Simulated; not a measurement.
# ZrAs2 (Pnma): the cell at rest

Task: relax ZrAs2 (Pnma) tightly.

Calculated with an electronic-structure code; DFT PBEsol, scalar-relativistic, plane waves, PAW.

**1. The starting structure**

The structure is orthorhombic, space group Pnma (No. 62). The conventional cell has a = 6.801 Å, b = 3.689 Å, c = 9.027 Å, α = 90.00°, β = 90.00°, γ = 90.00°. Zr has 9 As at 2.78 to 2.94 Å nearest. Nearest to As lie 5 Zr at 2.78 to 2.94 Å and 2 As at 2.90 Å. Nearest to As lie 4 As at 2.59 to 2.90 Å and 4 Zr at 2.78 to 2.90 Å. Farther neighbours are not listed.

**2. A coarse first look**

A quick single point on a coarse mesh tells whether the cell has a gap and how far it is from rest, which sets the k mesh and smearing that follow.

The input, input.yaml:

```yaml
crystal:
  lattice:
    - [6.801, 0.0, 0.0]
    - [0.0, 3.689, 0.0]
    - [0.0, 0.0, 9.027]
  atoms:
    - { symbol: Zr, position: [0.775, 0.75, 0.841] }
    - { symbol: Zr, position: [0.225, 0.25, 0.159] }
    - { symbol: Zr, position: [0.725, 0.25, 0.341] }
    - { symbol: Zr, position: [0.275, 0.75, 0.659] }
    - { symbol: As, position: [0.919, 0.75, 0.148] }
    - { symbol: As, position: [0.081, 0.25, 0.852] }
    - { symbol: As, position: [0.581, 0.25, 0.648] }
    - { symbol: As, position: [0.419, 0.75, 0.352] }
    - { symbol: As, position: [0.878, 0.75, 0.541] }
    - { symbol: As, position: [0.122, 0.25, 0.459] }
    - { symbol: As, position: [0.622, 0.25, 0.041] }
    - { symbol: As, position: [0.378, 0.75, 0.959] }
kpoints:
  mp_grid: { grid: [4, 6, 2] }
hamiltonian:
  xc: pbesol
scf:
  occupations: { method: gaussian, width: 0.1 }
output:
  forces: true
  stress: true
  eigenvalues: true
```

The run is started by

```
> dft run input.yaml --threads 16 --pin off --max-ram 61440MiB --backend cuda --events-out ev --progress --plain --runs-dir out
```

Numbers of over 12 decimals in the logs are rounded to 6 here.

The log of the run:

```text
Engine: dft, aarch64-unknown-linux-gnu
Pseudopotentials: kind: paw
Pseudopotential: Zr, paw, valence charge 12, recommended cutoff 420 eV (normal), Zr.paw
Pseudopotential: As, paw, valence charge 15, recommended cutoff 420 eV (normal), As.paw
Functional definition: PBEsol
  exchange = pbesol_x
  correlation = pbesol_c
concurrent solve slots: 12 of 16 are kept, ahead of what memory takes: no pass of the eigensolver takes more rounds on 12
device memory: the entry about to start is reckoned to put 13.5 GiB on a device that reports 182.5 GiB free
[...]
Symmetry: 8 space group operations
Space group: Pnma (ITA 62), of the structure as read, at distance tolerance 6.1e-5 Å
k-points: 24 of 48
Non-local potential: Zr, projectors of the file, l = 0: 3, l = 1: 2, l = 2: 2, l = 3: 2
Non-local potential: As, projectors of the file, l = 0: 2, l = 1: 2, l = 2: 3, l = 3: 1
PAW form: soft (Blöchl's): semilocal exchange-correlation on the pseudo side does not see the compensation charge
[...]
k-point 2: bands = [... 80 lower, 13.0156, 13.8205, 14.0769, 14.1185, 14.2151, 14.6702, 14.8907, 15.2963, ... 13 higher]
  k-point 23: bands = [... 80 lower, 12.3819, 12.3819, 12.3819, 12.3819, 15.9627, 15.9627, 15.9627, 15.9627, ... 13 higher]
```

It took 1.5 s on 1 × NVIDIA GB200 with 16 threads of Arm Neoverse V2, shared host; peak memory 1.1 GiB; 3.6 s of CPU time.

Numbers from this step:

| Property | Result |
| --- | --- |
| pressure | -1.558 GPa |
| volume per atom | 18.87 Å³ |
| gap on the k-mesh | 0 eV |

The coarse mesh shows no gap and a pressure of -1.6 GPa.

**3. Relaxation**

Harmonic phonons are second derivatives at a point where the forces vanish, and they are wanted at zero stress, so atoms and cell are relaxed first.

Changes to input.yaml since step 2:

```diff
@@ -19,3 +19,3 @@
 kpoints:
-  mp_grid: { grid: [4, 6, 2] }
+  mp_grid: { grid: [4, 8, 4] }
 hamiltonian:
@@ -28 +28,6 @@
   eigenvalues: true
+relax:
+  adjacent_minimum: "off"
+  f_tol: 0.005
+  max_steps: 80
+  cell: { stress_tol: 0.05 }
```

The log of the run:

```text
[...]
GPU FFT provider: cuFFT
GPU libraries: cuBLAS 13.8.1, cuFFT 12.4.0, cuSOLVER 12.3.2
[...]
Crystal: 12 atoms, lattice volume = 226.477 Å³
Basis set: ecut = 420 eV, 4413 PW (Γ), exchange–correlation on 96×50×128 points (8 copies of the dense FFT grid, shifted against one another)
Bands: 101, of which v1, the nominal top of the filled ones, is band 84 counted from 1 (83 counted from 0)
[... 1 set-up line as in the run before ...]
[...]
k-points: 45 of 128
[...]
GPU buffer pool allocated for 76800 grid points (all kernels)
GPU transforms: local potential and band sums: pruned to the plane-wave sphere, on 45×25×64
[...]
SCF iter   1: F=—  HF=-55029.738504 eV  |F-HF|=—  |Δ(HF+E_count)|=         —  Δρ=3.92e-3  dr2=1.88e-2  ethr=1.77e-3  ⟨swp⟩=5.5  Hψ=16296  notcnv=0  defer=1
[...]
SCF iter   7: F=-55029.739170 eV  HF=-55029.739170 eV  |F-HF|=6.31e-8  |Δ(HF+E_count)|=   1.24e-7  Δρ=4.36e-6  dr2=5.67e-8  ethr=5.95e-11  ⟨swp⟩=7.2  Hψ=20626  notcnv=0
SCF 1 converged in 7 iterations: F = -55029.739170 eV  dr2 = 5.67e-8
[...]
relax step   1: F+E_penalty+E_count = -55029.73916996 eV  Δ(F+E_penalty+E_count) = +0.000e0 eV  max|allowed force component| = 3.714e-1 eV/Å  Δτ_max = 0.0000 Å  P = -1.632 GPa  Ω = 226.477 Å³  (7 SCF iters, dr2 threshold 1.00e-7 eV, accepted)
[...]
GPU FFT provider: cuFFT
GPU libraries: cuBLAS 13.8.1, cuFFT 12.4.0, cuSOLVER 12.3.2
[...]
Crystal: 12 atoms, lattice volume = 217.894 Å³
Basis set: ecut = 420 eV, 4263 PW (Γ), exchange–correlation on 96×50×128 points (8 copies of the dense FFT grid, shifted against one another)
[...]
GPU buffer pool allocated for 76800 grid points (all kernels)
[...]
iter 1 solved again at ethr=2.04e-4 eV; its pass at ethr=3.10e-3 eV (dr2=3.42e-1 eV) is discarded
[...]
SCF iter   8: F=-55029.649810 eV  HF=-55029.649810 eV  |F-HF|=7.57e-8  |Δ(HF+E_count)|=   8.68e-7  Δρ=5.82e-6  dr2=1.37e-7  ethr=3.21e-10  ⟨swp⟩=4.7  Hψ=14631  notcnv=0
SCF 2 converged in 8 iterations: F = -55029.649810 eV  dr2 = 1.37e-7
relax step   2: F+E_penalty+E_count = -55029.64980997 eV  Δ(F+E_penalty+E_count) = +8.936e-2 eV  max|allowed force component| = 7.051e-1 eV/Å  Δτ_max = 0.0942 Å  P = +3.253 GPa  Ω = 217.894 Å³  energy of the carried Pulay correction = +1.530e-3 eV  (8 SCF iters, dr2 threshold 1.20e-6 eV, rejected (line search))
[...]
GPU FFT provider: cuFFT
GPU libraries: cuBLAS 13.8.1, cuFFT 12.4.0, cuSOLVER 12.3.2
[...]
Crystal: 12 atoms, lattice volume = 223.460 Å³
Basis set: ecut = 420 eV, 4369 PW (Γ), exchange–correlation on 96×50×128 points (8 copies of the dense FFT grid, shifted against one another)
GPU buffer pool allocated for 76800 grid points (all kernels)
[...]
SCF iter  11: F=-55029.799719 eV  HF=-55029.799719 eV  |F-HF|=2.91e-11  |Δ(HF+E_count)|=  4.37e-11  Δρ=1.14e-7  dr2=5.18e-11  ethr=1.00e-12  ⟨swp⟩=4.1  Hψ=13364  notcnv=0
SCF 3 converged in 11 iterations: F = -55029.799719 eV  dr2 = 5.18e-11
[...]
relax step   3: F+E_penalty+E_count = -55029.79971924 eV  Δ(F+E_penalty+E_count) = -6.055e-2 eV  max|allowed force component| = 3.748e-2 eV/Å  Δτ_max = 0.0383 Å  P = -0.151 GPa  Ω = 223.460 Å³  energy of the carried Pulay correction = +5.311e-4 eV  (11 SCF iters, accepted)
[...]
relax step   4: F+E_penalty+E_count = -55029.80070115 eV  Δ(F+E_penalty+E_count) = -9.819e-4 eV  max|allowed force component| = 1.520e-2 eV/Å  Δτ_max = 0.0046 Å  P = +0.045 GPa  Ω = 223.151 Å³  energy of the carried Pulay correction = +5.859e-4 eV  (5 SCF iters, dr2 threshold 3.27e-7 eV, accepted)
[...]
relax step   5: F+E_penalty+E_count = -55029.80085372 eV  Δ(F+E_penalty+E_count) = -1.526e-4 eV  max|allowed force component| = 2.920e-3 eV/Å  Δτ_max = 0.0029 Å  P = +0.006 GPa  Ω = 223.203 Å³  energy of the carried Pulay correction = +5.767e-4 eV  (5 SCF iters, dr2 threshold 6.06e-8 eV, accepted)
[...]
GPU FFT provider: cuFFT
GPU libraries: cuBLAS 13.8.1, cuFFT 12.4.0, cuSOLVER 12.3.2
[...]
GPU buffer pool allocated for 76800 grid points (all kernels)
[...]
SCF iter   5: F=-55029.800302 eV  HF=-55029.800302 eV  |F-HF|=5.82e-11  |Δ(HF+E_count)|=   1.57e-9  Δρ=1.33e-7  dr2=8.07e-11  ethr=1.00e-12  ⟨swp⟩=2.9  Hψ=14550  notcnv=0
SCF 6 converged in 5 iterations: F = -55029.800302 eV  dr2 = 8.07e-11
relax step   6: F+E_penalty+E_count = -55029.80030204 eV  Δ(F+E_penalty+E_count) = +5.517e-4 eV  max|allowed force component| = 2.934e-3 eV/Å  Δτ_max = 0.0000 Å  P = +0.005 GPa  Ω = 223.203 Å³  stress off target by 1.94e-2 GPa  SCF on the basis re-selected at this cell (its energy is not comparable with the rows above)  (5 SCF iters)
basis re-selected at this cell: Δ(F+E_penalty+E_count) = +5.517e-4 eV, ΔP = -0.001 GPa vs the last step (what re-selecting the basis moved, of the pressure what is left beyond the Pulay correction that the steps carried, after the strain that the cell walked since its last selection, with what the two solves' SCF thresholds leave and, on support functions, any second-order correction that the steps lacked; it is no m [...]
SCF converged after 5 iterations
Free energy (F): -55029.800302 eV
[...]
Internal energy: -55029.788554 eV  (E = F + TS)
E sigma→0 (E₀):  -55029.794428 eV
Entropy (-TS):   -0.011748 eV (-0.979 meV/atom)
Fermi energy:    14.550346 eV
[...]
--- Forces (eV/Å), atoms counted from 1 ---
  atom   1  Zr     0.00022592     0.00000000     0.00293410
  atom   2  Zr    -0.00022592    -0.00000000    -0.00293410
  atom   3  Zr    -0.00022592    -0.00000000     0.00293410
  atom   4  Zr     0.00022592     0.00000000    -0.00293410
  atom   5  As     0.00048925    -0.00000000    -0.00034793
  atom   6  As    -0.00048925     0.00000000     0.00034793
  atom   7  As    -0.00048925     0.00000000    -0.00034793
  atom   8  As     0.00048925    -0.00000000     0.00034793
  atom   9  As     0.00154692     0.00000000    -0.00196042
  atom  10  As    -0.00154692     0.00000000     0.00196042
  atom  11  As    -0.00154692     0.00000000    -0.00196042
  atom  12  As     0.00154692     0.00000000     0.00196042
  max |Σ_I F_I| component: 2.60e-18 eV/Å
--- Stress (GPa, compression-positive) ---
        0.019426       0.000000       0.000000
        0.000000       0.000757      -0.000000
        0.000000      -0.000000      -0.006591
  P = ⅓ Tr σ = 0.0045 GPa (0.045 kbar)
--- Band table (eV; the first three rows and the last of 45) ---
  k-point 0: bands = [... 80 lower, 13.0254, 13.6244, 14.0426, 14.2221, 14.5611, 15.1612, 15.2699, 15.4581, ... 13 higher]
  k-point 1: bands = [... 80 lower, 13.2457, 13.3815, 14.0705, 14.2428, 14.7781, 15.1970, 15.3001, 15.5172, ... 13 higher]
  k-point 2: bands = [... 80 lower, 13.0750, 13.0750, 14.3950, 14.3950, 14.7587, 14.7587, 15.6298, 15.6298, ... 13 higher]
  k-point 44: bands = [... 80 lower, 12.6142, 12.6142, 12.6142, 12.6142, 16.3584, 16.3584, 16.3584, 16.3584, ... 13 higher]
--- Relaxed structure (5 steps of the walk, 4 accepted, 1 SCFs on fresh bases) ---
  F+E_penalty+E_count = -55029.80030204 eV   max|allowed force component| = 2.934e-3 eV/Å   (the final SCF, on the basis selected at the relaxed cell)
  cell:  # Å, volume = 223.2031 Å³
    - [6.756189, 0.0, 0.0]
    - [0.0, 3.669270, 0.0]
    - [0.0, 0.0, 9.003651]
  atoms:
    - { symbol: Zr, position: [0.771146, 0.75, 0.837397] }
    - { symbol: Zr, position: [0.228854, 0.250000, 0.162603] }
    - { symbol: Zr, position: [0.728854, 0.250000, 0.337397] }
    - { symbol: Zr, position: [0.271146, 0.75, 0.662603] }
    - { symbol: As, position: [0.917841, 0.75, 0.146197] }
    - { symbol: As, position: [0.082159, 0.250000, 0.853803] }
    - { symbol: As, position: [0.582159, 0.250000, 0.646197] }
    - { symbol: As, position: [0.417841, 0.75, 0.353803] }
    - { symbol: As, position: [0.879166, 0.75, 0.542462] }
    - { symbol: As, position: [0.120834, 0.250000, 0.457538] }
    - { symbol: As, position: [0.620834, 0.250000, 0.042462] }
    - { symbol: As, position: [0.379166, 0.75, 0.957538] }
```

Elapsed: 5.1 s, on 1 × NVIDIA GB200 with 16 threads; peak memory 1.2 GiB; 28 s of CPU time.

The steps of the relaxation:

```tsv
step	energy less that of the first step (eV)	largest force component (eV/Å)	pressure (GPa)	volume (Å³)
1	0.0000	0.3714	-1.63	226.48
2	0.0894	0.7051	3.25	217.89
3	-0.0605	0.0375	-0.15	223.46
4	-0.0615	0.0152	0.05	223.15
5	-0.0617	0.0029	0.01	223.20
6*	-0.0611	0.0029	0.00	223.20
```

Relaxation steps marked * repeat the geometry before them on a plane-wave basis chosen anew for their cell, so energy and pressure can jump there. Relaxation step 2 was tried and not accepted.

Forces are held to the 8 operations that the run works with; a distortion that breaks them can't arise in this run.

```tsv
conventional cell, symmetrised	before	after	change
a (Å)	6.801	6.756	-0.7 %
b (Å)	3.689	3.669	-0.5 %
c (Å)	9.027	9.004	-0.3 %
volume (Å³/atom)	18.87	18.60	-1.4 %
```

The atoms that moved most (Å, as changes of fractional coordinates times the final cell):

```tsv
atom	dx	dy	dz	length
Zr4	-0.026	0.000	0.032	0.042
Zr1	-0.026	0.000	-0.032	0.042
Zr2	0.026	0.000	0.032	0.042
Zr3	0.026	0.000	-0.032	0.042
As6	0.008	0.000	0.016	0.018
As7	0.008	0.000	-0.016	0.018
As8	-0.008	0.000	0.016	0.018
As5	-0.008	0.000	-0.016	0.018
```

Numbers from this step:

```yaml
pressure: 0.004531 GPa
volume_per_atom: 18.60 Å³
```

In this step the volume went from 18.87 to 18.60 Å³/atom.

**4. Tight relaxation**

Phonons need a cell at rest on their own settings, so the relaxation is repeated with tight tolerances on forces and stress on the k mesh and occupations of the first response run.

The input, input.yaml:

```yaml
crystal:
  lattice:
    - [6.7561888633, 0.0, 0.0]
    - [0.0, 3.669270289, 0.0]
    - [0.0, 0.0, 9.0036509829]
  atoms:
    - { symbol: Zr, position: [0.7711459825, 0.75, 0.8373971395] }
    - { symbol: Zr, position: [0.2288540175, 0.25, 0.1626028605] }
    - { symbol: Zr, position: [0.7288540175, 0.25, 0.3373971395] }
    - { symbol: Zr, position: [0.2711459825, 0.75, 0.6626028605] }
    - { symbol: As, position: [0.9178406759, 0.75, 0.1461972049] }
    - { symbol: As, position: [0.0821593241, 0.25, 0.8538027951] }
    - { symbol: As, position: [0.5821593241, 0.25, 0.6461972049] }
    - { symbol: As, position: [0.4178406759, 0.75, 0.3538027951] }
    - { symbol: As, position: [0.8791658827, 0.75, 0.5424624016] }
    - { symbol: As, position: [0.1208341173, 0.25, 0.4575375984] }
    - { symbol: As, position: [0.6208341173, 0.25, 0.0424624016] }
    - { symbol: As, position: [0.3791658827, 0.75, 0.9575375984] }
kpoints:
  mp_grid: { grid: [4, 8, 4] }
hamiltonian:
  xc: pbesol
scf:
  occupations: { method: methfessel_paxton, width: 0.15 }
output:
  forces: true
  stress: true
  eigenvalues: true
relax:
  adjacent_minimum: "off"
  f_tol: 0.001
  max_steps: 60
  cell: { stress_tol: 0.01 }
```

The log of the run:

```text
[...]
GPU FFT provider: cuFFT
GPU libraries: cuBLAS 13.8.1, cuFFT 12.4.0, cuSOLVER 12.3.2
[...]
Crystal: 12 atoms, lattice volume = 223.203 Å³
Basis set: ecut = 420 eV, 4357 PW (Γ), exchange–correlation on 96×50×128 points (8 copies of the dense FFT grid, shifted against one another)
[...]
- { symbol: As, position: [0.917862, 0.75, 0.146200] }
    - { symbol: As, position: [0.082138, 0.25, 0.853800] }
    - { symbol: As, position: [0.582138, 0.25, 0.646200] }
    - { symbol: As, position: [0.417862, 0.75, 0.353800] }
    - { symbol: As, position: [0.879249, 0.75, 0.542474] }
    - { symbol: As, position: [0.120751, 0.25, 0.457526] }
    - { symbol: As, position: [0.620751, 0.25, 0.042474] }
    - { symbol: As, position: [0.379249, 0.75, 0.957526] }
[key lines of the parts left out:]
SCF converged after 4 iterations
Free energy (F): -55029.794470 eV
Fermi energy:    14.547509 eV
P = ⅓ Tr σ = -0.0016 GPa (-0.016 kbar)
```

Run time: 4.8 s. Hardware: 1 × NVIDIA GB200 with 16 threads; peak memory 1.2 GiB; 19 s of CPU time.

Little changed from the start: no atom moved by 0.005 Å and no cell edge by 0.1 %.

Numbers from this step:

```
pressure : -0.001614 GPa
```

The largest force component left is 0.73 meV/Å and the pressure is -0.002 GPa, within the tolerances set. The cell now holds 18.60 Å³/atom.

**5. Summary of results**

* space group after relaxation (within 0.01 Å): Pnma
* lattice constant a: 6.758 Å
* lattice constant b: 3.669 Å
* lattice constant c: 9.002 Å
* volume per atom: 18.6 Å³

In words: The largest force component left is 0.73 meV/Å and the pressure is -0.002 GPa, within the tolerances set. The cell now holds 18.60 Å³/atom. The relaxation keeps the symmetry of its start, so it says nothing on stability against lower symmetry.

[Logs are printed without paths, hosts, clocks, repeated set-up lines and the standing remarks that a program may print on its own settings, such as how far it seeks lower states.]

[Hosts, paths, dates, database ids (printed as entryN), source tags and the programs' standing remarks are cut or masked in the printed files.]
